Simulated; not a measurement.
# SrAl2S4 (Cccm):I_S, thermodynamic levels from a 56-atom cell

Aim: at which Fermi levels does I_S in SrAl2S4 (Cccm) change its charge? The model is a cell of 56 host atoms with 1 S taken out and 1 I put in.

Main program and level: unnamed code; place-levels on PBEsol runs: charge-transition levels and formation energies with image-charge correction and potential alignment at the atomic sites.

This is a report of a sequence of runs, with most program output left out.

## 1. The starting structure

The cell holds 56 atoms: 8 Sr, 16 Al, 31 S and 1 I. Its edges and angles: a = 14.695 Å, b = 11.978 Å, c = 11.937 Å, α = 75.8°, β = 52.2°, γ = 52.0°. It derives from SrAl2S4 (space group Cccm). Nearest the centre at fractional (0.324, 0.676, 0.591): I26 at 0.00 Å, Al13 at 2.25 Å, Al10 at 2.29 Å, Sr6 at 3.07 Å, Sr2 at 3.07 Å, S30 at 3.27 Å, S29 at 3.42 Å, S31 at 3.63 Å.

Known beforehand: the electronic dielectric constant, (5.15, 4.65, 4.64), and the static one, (9.32, 8.46, 7.92), from a response run on this crystal (DFPT, PBEsol) at that run's own cell.

The cell's shortest repeat is 11.8 Å.

## 2. What was run first

A transition level is the Fermi level at which two charge states cost the same, so each charge needs its own total energy, at its own relaxed structure.

Random displacements of about 0.05 Å break the site symmetry at the start, so that the relaxation can reach a distorted minimum if there is one. Forces are taken at one point at (¼, ¼, ¼). The cell holds 1 electron fewer than the neutral one, with a uniform background that keeps it neutral on the whole.

The sampling was tested on the host first: at the k-points planned (1x1x1 shifted 0.25 0.25 0.25) its energy lies 0.001 eV an atom from the dense-mesh value, under the bound of 0.02 eV set for this test; that bounds the host's error, not the defect's.

One state's input; the others differ in charge, spin, start and seed, and in occupations where the table says so.

qp1.relax/input.yaml reads:

```yaml
crystal:
  lattice:
    - [0.0, 10.36681709, 10.41477452]
    - [5.91708563, 0.0, 10.41477452]
    - [5.91708563, 10.36681709, 0.0]
  atoms:
    - { symbol: Sr, position: [0.375, 0.875, 0.125] }
    - { symbol: Sr, position: [0.375, 0.875, 0.625] }
[... 3 atom lines left out ...]
    - { symbol: Sr, position: [0.125, 0.625, 0.875] }
[... 3 atom lines left out ...]
    - { symbol: Al, position: [0.11860939, 0.88139061, 0.61981368] }
    - { symbol: Al, position: [0.61860939, 0.38139061, 0.11981368] }
    - { symbol: Al, position: [0.61860939, 0.38139061, 0.61981368] }
    - { symbol: Al, position: [0.38139061, 0.61860939, 0.38018632] }
    - { symbol: Al, position: [0.38139061, 0.61860939, 0.88018632] }
[... 1 atom line left out ...]
    - { symbol: Al, position: [0.88139061, 0.11860939, 0.88018632] }
[... 9 atom lines left out ...]
    - { symbol: I, position: [0.32363615, 0.67636385, 0.59106717] }
[... 2 atom lines left out ...]
    - { symbol: S, position: [0.17636385, 0.82363615, 0.40893283] }
    - { symbol: S, position: [0.17636385, 0.82363615, 0.90893283] }
    - { symbol: S, position: [0.67636385, 0.32363615, 0.40893283] }
[... 9 atom lines left out ...]
    - { symbol: S, position: [0.41743096, 0.91743096, 0.33256904] }
[... 4 atom lines left out ...]
    - { symbol: S, position: [0.08256904, 0.08256904, 0.66743096] }
    - { symbol: S, position: [0.58256904, 0.58256904, 0.16743096] }
    - { symbol: S, position: [0.58256904, 0.58256904, 0.66743096] }
[... 1 atom line left out ...]
    - { symbol: S, position: [0.08256904, 0.58256904, 0.66743096] }
[... 2 atom lines left out ...]
    - { symbol: S, position: [0.41743096, 0.41743096, 0.33256904] }
    - { symbol: S, position: [0.41743096, 0.41743096, 0.83256904] }
[... 1 atom line left out ...]
    - { symbol: S, position: [0.91743096, 0.91743096, 0.83256904] }
  host:
    repeats: [1, 1, 1]
    atoms:
      - { symbol: Sr, position: [0.375, 0.875, 0.125] }
      - { symbol: Sr, position: [0.375, 0.875, 0.625] }
      # ... 54 more atoms of the perfect host
total_charge: 1
basis:
  ecutwfc: 420
  xc_grid: 2
hamiltonian:
  xc: pbesol
kpoints:
  mp_grid: { grid: [1, 1, 1], shift: [0.25, 0.25, 0.25] }
scf:
  occupations: { method: fixed }
  max_iter: 80
output:
  forces: true
  charged_corrections:
    epsilon: [5.15, 4.65, 4.64]
    static_epsilon: [9.32, 8.46, 7.92]
    defect_position: [0.323636, 0.676364, 0.591067]
relax:
  f_tol: 0.02
  max_steps: 80
  random_displacement: { amplitude: 0.05, seed: 458 }
checkpoint:
  write: "../qp1.relax.run"
  compress: false
  write_wavefunctions: true
  write_every: 100000
```

The run is started by

```
$ dft run input.yaml --threads 4 --pin off --max-ram 7536MiB --backend cpu --events-out ev --progress --plain --runs-dir out
```

Defect states can disperse in a cell of this size, so the energy is taken again at a 2×2×2 shifted mesh, on the relaxed structure.

The run of this state that the levels use, under PBEsol:

qp1.point/input.yaml reads:

```yaml
crystal:
  checkpoint: "../qp1.relax.run"
  host: checkpoint
total_charge: 1
basis:
  ecutwfc: 420
  xc_grid: 2
hamiltonian:
  xc: pbesol
kpoints:
  mp_grid: { grid: [2, 2, 2], shift: [0.5, 0.5, 0.5] }
scf:
  occupations: { method: fermi_dirac, width: 0.01 }
  max_iter: 80
output:
  forces: true
  eigenvalues: true
  charged_corrections:
    epsilon: [5.15, 4.65, 4.64]
    static_epsilon: [9.32, 8.46, 7.92]
    defect_position: [0.323636, 0.676364, 0.591067]
  eigenstates: { localisation: true }
  populations: true
  band_densities: [{ bands: [v1, v1] }, { bands: [c1, c1] }]
  write_density: true
  write_potential: true
  volumetric_format: npy
checkpoint:
  read: "../qp1.relax.run"
  write: "../qp1.point.run"
  compress: false
  write_wavefunctions: false
  write_every: 100000
```

Relaxations under PBEsol at one point at (¼, ¼, ¼); times on 4 threads of Arm Neoverse V1, shared host:

```tsv
charge	moment (μB)	occupations	outcome	steps	largest displacement against the far atoms (Å)	time
0	1	fixed	converged	13	0.68	5.1 min
+1	0	fixed	converged	7	0.40	78 s
```

Single points under PBEsol at a 2×2×2 shifted mesh; times on 4 threads of Arm Neoverse V1, shared host:

```tsv
charge	moment (μB)	occupations	outcome	time
0	1	fermi-dirac	converged	3.3 min
+1	0	fermi-dirac	converged	1.7 min
```

Distances (Å) from I26 to the nearest atoms after relaxation with PBEsol:

```tsv
charge	moment (μB)	1.	2.	3.	4.	5.	6.
0	1	Al 2.57	Al 3.01	Sr 3.22	S 3.22	Al 3.26	S 3.48
+1	0	Al 2.60	Al 2.78	Sr 3.33	Sr 3.33	S 3.35	S 3.43
```

## 3. Placing the levels, PBEsol

A charged cell interacts with its images and the background, and its potential has another zero than the host's. place-levels removes the first by a point-charge model, screened by the static dielectric constant since the ions have relaxed around the charge, and the second by comparing potentials at atoms far from the defect.

The host is a run of the defect-free crystal in the same cutoffs, grids and k-points, so that basis and sampling errors cancel in part in the differences. Its band edges come from a run of the primitive cell that searches the zone for them. The host is run in a cell of 28 atoms on a matching mesh. Chemical potentials are energies per atom of S (S12 rings, Pnnm, not the stable S8 form) and I (solid I2 (Cmce)), run with the same functional and cutoff.

levels.point.yaml reads:

```yaml
host:
  run: host.point.run
  levels_from: { run: edges.point.run }
states: [q0_M1.point.run, qp1.point.run]
geometry_from:
  q0_M1.point.run: q0_M1.relax.run
  qp1.point.run: qp1.relax.run
  host.point.run: host.relax.run
chemical_potentials:
  S:
    energy: -884.879081
    dataset: "<sha256 of the dataset>"
  I:
    energy: -7432.288513
    dataset: <sha256 of the dataset>
epsilon: [5.15, 4.65, 4.64]
static_epsilon: [9.32, 8.46, 7.92]
vertical:
  - { from: qp1.point.run, to: qp1.point_neutral.run }
```

The run is started by

```
$ dft place-levels levels.point.yaml -- --threads 4 --pin off --max-ram 7536MiB
```

Run time: 0.24 s. Hardware: 4 threads of Arm Neoverse V1, shared host.

Under PBEsol the gap is 3.80 eV, (+1/0) 3.34 eV.

Levels between the charges placed, in eV above the valence top:

```tsv
	gap (eV)	(+1/0)
PBEsol	3.80	3.34
```

Corrections by state:

```tsv
charge	moment (μB)	image terms and alignment (eV)	band filling (eV)	ε used	over the lowest of its charge, as the program ranks them, band filling apart (eV)
+1	0.0	0.391	-	principal values (7.92, 8.46, 9.32)	0.000
0	1.0	0.000	-	-	0.000
```

The charged structures listed were also run neutral, and place-levels reads from each pair, by the potential or the spins, how wide the charge is by which they differ; that can be the carrier of either run.

```tsv
charge	rms radius (Å)	spread where it is widest against the cell (Å)	wide from (Å)	reading
+1	3.8	2.50	1.60	wide
```

The neutral runs of these pairs need not share the spin of the lowest neutral state, and very wide values only mean spread over the cell.

From the program's caveats on the states, each cut to its opening words:

- charge +1: it parts from the run at its places by a charge that spreads by about 2.5 Å along one vector (1.6 Å or more is wide), by its potential at epsilon [5.15, 4.65, [...]
- charge +1: its displacements don't fall off away from the defect: farther atoms stand 0.041 Å off the host's places
- charge 0 (1 μB): its displacements don't fall off away from the defect: farther atoms stand 0.042 Å off the host's places

Chemical potentials of the elements' reference phases, run alike. Formation energies (elemental references), with the Fermi level at the valence top and at the conduction bottom (gap 3.80 eV):

```tsv
charge	at valence top (eV)	at conduction bottom (eV)	correction included (eV)
+1	0.05	3.85	0.39
0	3.39	3.39	0.00
```

Fermi level (eV), lowest formation energy (eV) and a bar:
```
     0.00       0.05 
     0.35       0.39 ###
     0.69       0.74 ######
     1.04       1.08 #########
     1.38       1.43 ############
     1.73       1.77 ################
     2.07       2.12 ###################
     2.42       2.47 ######################
     2.76       2.81 #########################
     3.11       3.16 ############################
     3.45       3.39 ##############################
     3.80       3.39 ##############################
```

## 4. The same at the relaxations' own k-points

The relaxations' own energies give the levels at their sampling, for comparison.

levels.relax_mesh.yaml reads:

```yaml
host:
  run: host.relax.run
  levels_from: { run: edges.relax.run }
states: [q0_M1.relax.run, qp1.relax.run]
chemical_potentials:
  S:
    energy: -884.879081
    dataset: "<sha256 of the dataset>"
  I:
    energy: -7432.288513
    dataset: <sha256 of the dataset>
```

The run is started by

```
$ dft place-levels levels.relax_mesh.yaml -- --threads 4 --pin off --max-ram 7536MiB
```

Elapsed: 0.11 s, on 4 threads.

Levels between neighbouring charges, in eV above the valence top:

```tsv
	gap (eV)	(+1/0)
one point at (¼, ¼, ¼)	3.80	3.33
a 2×2×2 shifted mesh	3.80	3.34
```

Going from one point at (¼, ¼, ¼) to a 2×2×2 shifted mesh moves the levels that carry no band-filling term by up to 0.01 eV and formation energies against the elements by up to 0.02 eV.

## 5. place-levels, LDA

LDA on the same structure is run to see how far the result rests on the functional, though not on the errors that semilocal functionals share; the sampling changes too, to one point at (¼, ¼, ¼), so differences hold both changes.

qp1.lda/input.yaml, as its differences from qp1.point/input.yaml of step 2:

```diff
@@ -8,5 +8,5 @@
 hamiltonian:
-  xc: pbesol
+  xc: lda
 kpoints:
-  mp_grid: { grid: [2, 2, 2], shift: [0.5, 0.5, 0.5] }
+  mp_grid: { grid: [1, 1, 1], shift: [0.25, 0.25, 0.25] }
 scf:
@@ -27,5 +27,5 @@
   volumetric_format: npy
+  elf: true
 checkpoint:
-  read: "../qp1.relax.run"
-  write: "../qp1.point.run"
+  write: "../qp1.lda.run"
   compress: false
```

Run time: 24 s. Hardware: 4 threads; peak memory 1.8 GiB.

levels.lda.yaml reads:

```yaml
host:
  run: host.lda.run
  levels_from: { run: edges.lda.run }
states: [q0_M1.lda.run, qp1.lda.run]
geometry_from:
  q0_M1.lda.run: q0_M1.relax.run
  qp1.lda.run: qp1.relax.run
  host.lda.run: host.relax.run
chemical_potentials:
  S:
    energy: -869.479588
    dataset: "<sha256 of the dataset>"
  I:
    energy: -7355.860241
    dataset: <sha256 of the dataset>
```

The run is started by

```
$ dft place-levels levels.lda.yaml -- --threads 4 --pin off --max-ram 7536MiB
```

Elapsed: 0.18 s, on 4 threads.

Under LDA the gap is 3.67 eV, (+1/0) 3.35 eV.

## 6. Another choice

The levels are placed again with one choice changed, to see how much they rest on it.

levels.try0.yaml is levels.point.yaml with these lines changed:

```diff
-static_epsilon: [9.32, 8.46, 7.92]
+static_epsilon: [5.15, 4.65, 4.64]
```

The run is started by

```
$ dft place-levels levels.try0.yaml -- --threads 4 --pin off --max-ram 7536MiB
```

Elapsed: 0.24 s, on 4 threads of Arm Neoverse V1, shared host.

The change: the electronic dielectric constant for relaxed ions.

Levels in eV above the valence top; the changed ones are not the defect's:

```tsv
	gap (eV)	(+1/0)
changed	3.80	3.23
as set up	3.80	3.34
```

The largest shift is 0.11 eV.

## 7. Side by side

Levels between neighbouring charges, in eV above each run's own valence top:

```tsv
	gap (eV)	(+1/0)	CPU time a state at this stage (restarts are quicker than cold starts)
PBEsol, 2×2×2 shifted mesh	3.80	3.34	9.2 min
LDA on PBEsol structures, (¼, ¼, ¼)	3.67	3.35	2.7 min
```

## 8. Results

```yaml
gap_of_the_host: 3.80 eV (PBEsol)
level_plus_1_over_0: 3.34 eV above the valence top
lowest_of_the_charges_placed_just_above_the_valence_top_0p02_ev: +1
lowest_of_the_charges_placed_just_below_the_conduction_bottom_0p02_ev: 0
lowest_formation_energy_at_mid_gap_of_the_charges_run_elemental_references: 1.95 eV
```

**Reading.** Of the charges placed (0 and +1), the lowest changes at 3.34 eV (+1/0) above the valence top, in a gap of 3.80 eV. Charges above +1 and below 0 were not placed, so these runs say nothing of levels that involve them. States placed: +1 at 0 μB; 0 at 1 μB. Other spin states or structures, where not listed, weren't placed. I is taken at its element; compounds, which aren't counted here, bound the chemical potentials and would shift these formation energies. Going from one point at (¼, ¼, ¼) to a 2×2×2 shifted mesh moves the levels that carry no band-filling term by up to 0.01 eV and formation energies against the elements by up to 0.02 eV. Keep in mind: PBEsol makes the gap too small and tends to spread out bound carriers; spin–orbit coupling, which can matter with heavy atoms, is left out.

[Logs are printed without paths, hosts, clocks, repeated set-up lines and the standing remarks that a program may print on its own settings, such as how far it seeks lower states.]

[Hosts, paths, dates, database ids (printed as entryN), source tags and the programs' standing remarks are cut or masked in the printed files.]

[Where a table of states has a column of steps, it counts the stored structures, which are thinned; the runs took as many ionic steps or more.]

[A defect's name tells the site on which it was built; relaxed atoms can leave that site.]

[For some hosts the program warned that the k-mesh of the response run may be too coarse for force constants and the static dielectric constant; such warnings are not shown here.]
